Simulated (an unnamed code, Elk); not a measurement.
## Optical response of BiAs (model structure)

Aim: the dielectric function of BiAs (model structure), and the optical constants that follow from it. The cell was made here by substitution or stacking, whether or not such a phase is known. It was built so: All Sb replaced by Bi in the R-3m structure of SbAs. The cell is first relaxed with the unnamed code.

Method: DFT, PBE, all-electron APW+lo, Dirac cores, scalar-relativistic bands, independent-particle optical response without local fields, in Elk 11.2.3 (patched build).

This is a report of a sequence of runs, with most program output left out.

### Step 1. The structure

Symmetry: R-3m, No. 166, trigonal system. Conventional cell: a = 4.152 Å, b = 4.152 Å, c = 11.177 Å, α = 90.00°, β = 90.00°, γ = 120.00°. Nearest to Bi lie 6 As at 3.04 Å. As has 6 Bi at 3.04 Å nearest. All Sb replaced by Bi in the R-3m structure of SbAs. Farther neighbours are not listed.

### Step 2. Relaxation

Spectra hang on bond lengths, so the cell is first brought to its minimum.

This step: DFT, PBE, plane-wave PAW, default files, scalar-relativistic, relaxation (unnamed code).

input.yaml

```yaml
crystal:
  lattice:
    - [2.07594099, 1.19854509, 3.7257438]
    - [-2.07594099, 1.19854509, 3.7257438]
    - [0.0, -2.39709018, 3.7257438]
  atoms:
    - { symbol: Bi, position: [0.5, 0.5, 0.5] }
    - { symbol: As, position: [0.0, 0.0, 0.0] }
kpoints:
  mp_grid: { grid: [7, 7, 7] }
scf:
  occupations: { method: fermi_dirac, width: 0.05 }
hamiltonian:
  xc: pbe
output:
  forces: true
  stress: true
relax:
  f_tol: 0.02
  max_steps: 50
  cell: {}
```

Started as:

```console
$ dft run input.yaml --threads 2 --pin off --max-ram 5120MiB --backend cpu --events-out ev --progress --plain --runs-dir out
```

The job ended after 6.5 s (2 threads of Arm Neoverse V2, shared host; peak memory 0.36 GiB).

The steps of the relaxation:

| step | energy less that of the first step (eV) | largest force component (eV/Å) | pressure (GPa) | volume (Å³) |
| --- | --- | --- | --- | --- |
| 1 | 0.0000 | 0.0000 | -1.04 | 55.62 |
| 2 | -0.0494 | 0.0000 | 0.52 | 54.38 |
| 3 | -0.0512 | 0.0000 | -0.12 | 54.94 |
| 4 | -0.0565 | 0.0000 | 0.00 | 54.84 |
| 5 | -0.0566 | 0.0000 | 0.00 | 54.83 |
| 6* | -0.0565 | 0.0000 | 0.00 | 54.83 |

Relaxation steps marked * repeat the geometry before them on a plane-wave basis chosen anew for their cell, so energy and pressure can jump there.

The run keeps the 12 symmetry operations that it works with, so distortions that break them were not tested.

| cell as run | before | after | change |
| --- | --- | --- | --- |
| a (Å) | 4.430 | 4.265 | -3.7 % |
| b (Å) | 4.430 | 4.265 | -3.7 % |
| c (Å) | 4.430 | 4.265 | -3.7 % |
| α (°) | 55.88 | 59.99 | +7.3 % |
| β (°) | 55.88 | 59.99 | +7.3 % |
| γ (°) | 55.88 | 59.99 | +7.3 % |
| volume (Å³/atom) | 27.81 | 27.42 | -1.4 % |

Final coordinates:

```xyz
2
Lattice="2.1320 1.2309 3.4824 -2.1320 1.2309 3.4824 0.0000 -2.4618 3.4824" Properties=species:S:1:pos:R:3 pbc="T T T"
Bi    0.0000    0.0000    5.2236
As    0.0000    0.0000    0.0000
```

The relaxation ends with a pressure of 0.00 GPa.

### Step 3. Ground state

First the ground state: is it a metal or has it a gap?

This step: DFT, PBE, all-electron APW+lo, Dirac cores, scalar-relativistic bands, ground state (Elk 11.2.3 (patched build)).

elk.in

```
tasks
  0
  120

xctype
  20

nempty
  14

lorbcnd
  .true.

rgkmax
  7.0

swidth
  0.0018375

maxscl
  100

epsengy
  1e-05

sppath
  './'

avec
  4.0289044493 2.3260890683 6.5807985729
  -4.0289044493 2.3260890683 6.5807985729
  0.0000000000 -4.6521781367 6.5807985729

atoms
  2
  'Bi.in'
  1
  0.5000000000 0.5000000000 0.5000000000   0.000 0.000 0.000
  'As.in'
  1
  1.0000000000 1.0000000000 1.0000000000   0.000 0.000 0.000

ngridk
  7 7 7

vkloff
  0.2500 0.5000 0.6250
```

Started as:

```console
$ OMP_NUM_THREADS=2 elk
```

Numbers from this step:

```
total energy           : -23843 Ha
Fermi energy           : 6.087 eV
DOS at the Fermi level : 0.1643 states/eV/cell
```

There are states at the Fermi level within the smearing, so the occupations stay smeared and the carriers get a Drude term.

### Step 4. Independent particles

The spectrum is a sum over vertical transitions between filled and empty bands at the fixed density, so many empty bands are needed.

This step: DFT, PBE, all-electron APW+lo, Dirac cores, scalar-relativistic bands, independent-particle optical response without local fields (Elk 11.2.3 (patched build)).

Changes to elk.in since step 3:

```diff
@@ -1,4 +1,10 @@
 tasks
-  0
-  120
+  121
+
+optcomp
+  1 1
+  3 3
+
+intraband
+  .true.
 
@@ -17,9 +23,7 @@
 swidth
-  0.0018375
+  0.0036749
 
-maxscl
-  100
-
-epsengy
-  1e-05
+wplot
+  400 100 0
+  0.0 1.10248
```

Started as:

```console
$ OMP_NUM_THREADS=2 elk
```

Read-outs, printed or worked out from the files:

- centre of weight of the strongest loss peak in the window: 17.56 eV
- Drude plasma energy, first axis: 4.237 eV

The Im ε has structure finer than the step of the table below, so its rows give means over 1 eV, whole bins alone (the curve runs from 0.3 to 29.9 eV). Peaks (eV: height): E ∥ x 0.5: 587; E ∥ z 0.7: 454.

Sum at mesh points, not converged in k. Im ε against photon energy; means over each step:

| photon energy (eV) | E ∥ x | E ∥ z |
| --- | --- | --- |
| 1 | 222 | 200 |
| 2 | 14.1 | 13.7 |
| 3 | 2.97 | 2.85 |
| 4 | 1.20 | 1.17 |
| 5 | 1.22 | 1.16 |
| 6 | 3.96 | 3.90 |
| 7 | 5.66 | 5.62 |
| 8 | 2.79 | 2.85 |
| 9 | 1.64 | 1.63 |
| 10 | 1.20 | 1.26 |
| 11 | 0.975 | 0.874 |
| 12 | 0.810 | 0.905 |
| 13 | 0.653 | 0.567 |
| 14 | 0.497 | 0.559 |
| 15 | 0.407 | 0.364 |
| 16 | 0.397 | 0.423 |
| 17 | 0.288 | 0.286 |
| 18 | 0.186 | 0.168 |
| 19 | 0.126 | 0.125 |
| 20 | 0.109 | 0.119 |
| 21 | 0.100 | 0.103 |
| 22 | 0.0955 | 0.0891 |
| 23 | 0.203 | 0.202 |
| 24 | 0.312 | 0.310 |
| 25 | 0.256 | 0.262 |
| 26 | 0.268 | 0.264 |
| 27 | 0.256 | 0.254 |
| 28 | 0.221 | 0.220 |
| 29 | 0.145 | 0.148 |

Values under 1 per cm are given as 1; sum at mesh points, not converged in k. Absorption coefficient against photon energy:

| photon energy (eV) | E ∥ x (1/cm) | E ∥ z (1/cm) |
| --- | --- | --- |
| 0.97 | 1.4e6 | 1.4e6 |
| 2.02 | 1.4e6 | 1.3e6 |
| 3.00 | 1.3e6 | 1.2e6 |
| 3.98 | 1.2e6 | 1.1e6 |
| 5.03 | 8.4e5 | 7.3e5 |
| 6.00 | 6.8e5 | 6.4e5 |
| 6.97 | 1.5e6 | 1.5e6 |
| 8.03 | 1.6e6 | 1.6e6 |
| 9.00 | 1.4e6 | 1.4e6 |
| 9.97 | 1.4e6 | 1.3e6 |
| 11.03 | 1.3e6 | 1.2e6 |
| 12.00 | 1.2e6 | 1.2e6 |
| 12.97 | 1.2e6 | 1.1e6 |
| 14.03 | 1.1e6 | 1.0e6 |
| 15.00 | 9.1e5 | 7.9e5 |
| 15.97 | 8.3e5 | 7.8e5 |
| 17.02 | 7.7e5 | 6.8e5 |
| 18.00 | 3.8e5 | 3.3e5 |
| 18.98 | 2.2e5 | 1.9e5 |
| 20.02 | 1.8e5 | 1.9e5 |
| 21.00 | 1.4e5 | 1.4e5 |
| 21.98 | 1.3e5 | 1.3e5 |
| 23.02 | 2.2e5 | 2.4e5 |
| 24.00 | 4.3e5 | 4.0e5 |
| 24.98 | 4.1e5 | 3.9e5 |
| 26.02 | 4.3e5 | 4.0e5 |
| 27.00 | 4.7e5 | 4.6e5 |
| 27.98 | 4.0e5 | 3.9e5 |
| 29.02 | 2.7e5 | 2.8e5 |

Sum at mesh points, not converged in k. Reflectivity at normal incidence against photon energy; read off at these points:

| photon energy (eV) | E ∥ x (%) | E ∥ z (%) |
| --- | --- | --- |
| 1.0 | 91.8 | 90.5 |
| 2.0 | 92.8 | 92.0 |
| 2.6 | 94.3 | 92.5 |
| 3.0 | 91.9 | 92.5 |
| 3.3 | 92.8 | 93.5 |
| 4.0 | 91.8 | 89.7 |
| 5.0 | 71.7 | 64.6 |
| 6.0 | 20.3 | 19.1 |
| 7.0 | 46.3 | 47.3 |
| 8.0 | 61.0 | 57.3 |
| 8.2 | 59.8 | 59.9 |
| 8.7 | 62.8 | 57.3 |
| 9.0 | 59.0 | 55.3 |
| 10.0 | 59.9 | 52.4 |
| 11.0 | 50.7 | 50.6 |
| 12.0 | 49.4 | 42.4 |
| 13.0 | 47.4 | 46.6 |
| 14.0 | 47.4 | 38.5 |
| 15.0 | 36.5 | 36.0 |
| 16.0 | 27.9 | 20.7 |
| 17.0 | 30.3 | 26.1 |
| 18.0 | 17.5 | 14.4 |
| 19.0 | 10.7 | 8.26 |
| 20.0 | 5.00 | 4.00 |
| 21.0 | 2.96 | 2.63 |
| 22.0 | 1.57 | 1.28 |
| 23.0 | 0.446 | 0.388 |
| 24.0 | 1.75 | 1.54 |
| 25.0 | 1.70 | 1.38 |
| 26.0 | 1.46 | 1.23 |
| 27.0 | 2.05 | 1.85 |
| 28.0 | 1.58 | 1.33 |
| 29.0 | 1.12 | 1.04 |

The loss function −Im 1/ε at q → 0 has structure finer than the step of the table below, so its rows give means over 1 eV, whole bins alone (the curve runs from 0.3 to 29.9 eV). Peaks (eV: height): E ∥ x 17.6: 4.87; E ∥ z 15.2: 2.86, 17.5: 4.56.

Sum at mesh points, not converged in k. The loss function −Im 1/ε at q → 0 by energy loss; means over each step:

| energy loss (eV) | E ∥ x | E ∥ z |
| --- | --- | --- |
| 1 | 0.00282 | 0.00321 |
| 2 | 0.00526 | 0.00652 |
| 3 | 0.00902 | 0.00982 |
| 4 | 0.0187 | 0.0265 |
| 5 | 0.191 | 0.272 |
| 6 | 0.284 | 0.280 |
| 7 | 0.140 | 0.145 |
| 8 | 0.145 | 0.157 |
| 9 | 0.204 | 0.236 |
| 10 | 0.281 | 0.318 |
| 11 | 0.424 | 0.507 |
| 12 | 0.552 | 0.618 |
| 13 | 0.770 | 0.929 |
| 14 | 1.13 | 1.30 |
| 15 | 1.88 | 2.26 |
| 16 | 2.39 | 2.36 |
| 17 | 3.53 | 3.56 |
| 18 | 3.68 | 2.93 |
| 19 | 1.72 | 1.17 |
| 20 | 0.682 | 0.588 |
| 21 | 0.394 | 0.360 |
| 22 | 0.253 | 0.214 |
| 23 | 0.305 | 0.279 |
| 24 | 0.584 | 0.540 |
| 25 | 0.517 | 0.484 |
| 26 | 0.506 | 0.475 |
| 27 | 0.527 | 0.495 |
| 28 | 0.481 | 0.444 |
| 29 | 0.320 | 0.310 |

At chosen wavelengths:

| wavelength (nm) | n x | k x | R (%) x | 1/α x | n z | k z | R (%) z | 1/α z |
| --- | --- | --- | --- | --- | --- | --- | --- | --- |
| 1064 | 3.41 | 11.937 | 91.6 | 7.1 nm | 3.67 | 11.620 | 90.7 | 7.3 nm |
| 800 | 1.55 | 9.025 | 93.0 | 7.1 nm | 1.59 | 8.612 | 92.1 | 7.4 nm |
| 633 | 0.91 | 6.924 | 92.9 | 7.3 nm | 0.89 | 6.532 | 92.3 | 7.7 nm |
| 450 | 0.36 | 4.643 | 93.9 | 7.7 nm | 0.41 | 4.484 | 92.5 | 8.0 nm |
| 405 | 0.37 | 4.129 | 92.2 | 7.8 nm | 0.31 | 3.940 | 92.8 | 8.2 nm |
| 365 | 0.25 | 3.615 | 93.1 | 8.0 nm | 0.22 | 3.380 | 93.3 | 8.6 nm |
| 248 | 0.33 | 1.687 | 71.7 | 12 nm | 0.35 | 1.467 | 64.6 | 13 nm |

In reflection the computed colour is near white: x = 0.312, y = 0.328, luminous reflectivity 92 %.

### Step 5. Outcome

```
Drude plasma energy, first axis                                       : 4.24 eV
centre of weight of the strongest loss peak in the window, first axis : 17.6 eV
```

What this shows: At this level (PBE, independent particles) BiAs is a semimetal or has a tiny gap, with few carriers whose number hangs on mesh and smearing, and a Drude plasma energy of 4.3 eV. The mesh is too coarse to trust the carriers' weight, the reflectivity or the colour to better than tens of per cent. The cell shrank by 1.4 % in volume. Along x the bare Drude plasma energy is 4.2 eV; Re ε first rises through zero at 0.20 eV, far lower, because interband transitions screen the carriers. Im ε is 280 there, so the loss peak at that energy is weak. In reflection the computed colour is near white: x = 0.312, y = 0.328, luminous reflectivity 92 %. The carriers' damping of 0.1 eV is typed, not computed; at 0.8 eV the carriers give 1 % of Im ε along the first axis; the rest comes from the sum over bands, which at low energy also holds close bands and the noise of the mesh. Spin-orbit coupling is left out although heavy atoms are present. The sum runs over mesh points 0.26 Å⁻¹ apart with no interpolation, so peaks are partly noise of the mesh, and the Drude plasma energy, a sum over the Fermi surface, isn't converged. Besides steps told in other documents, this task had 4 steps that ran out of time; those not told in a step above aren't shown.

[Machine, clock and banner lines and Python warnings are left out of the logs.]

[Logs are printed without paths, hosts, clocks, repeated set-up lines and the standing remarks that a program may print on its own settings, such as how far it seeks lower states.]

[Hosts, paths, dates, database ids (printed as entryN), source tags and the programs' standing remarks are cut or masked in the printed files.]
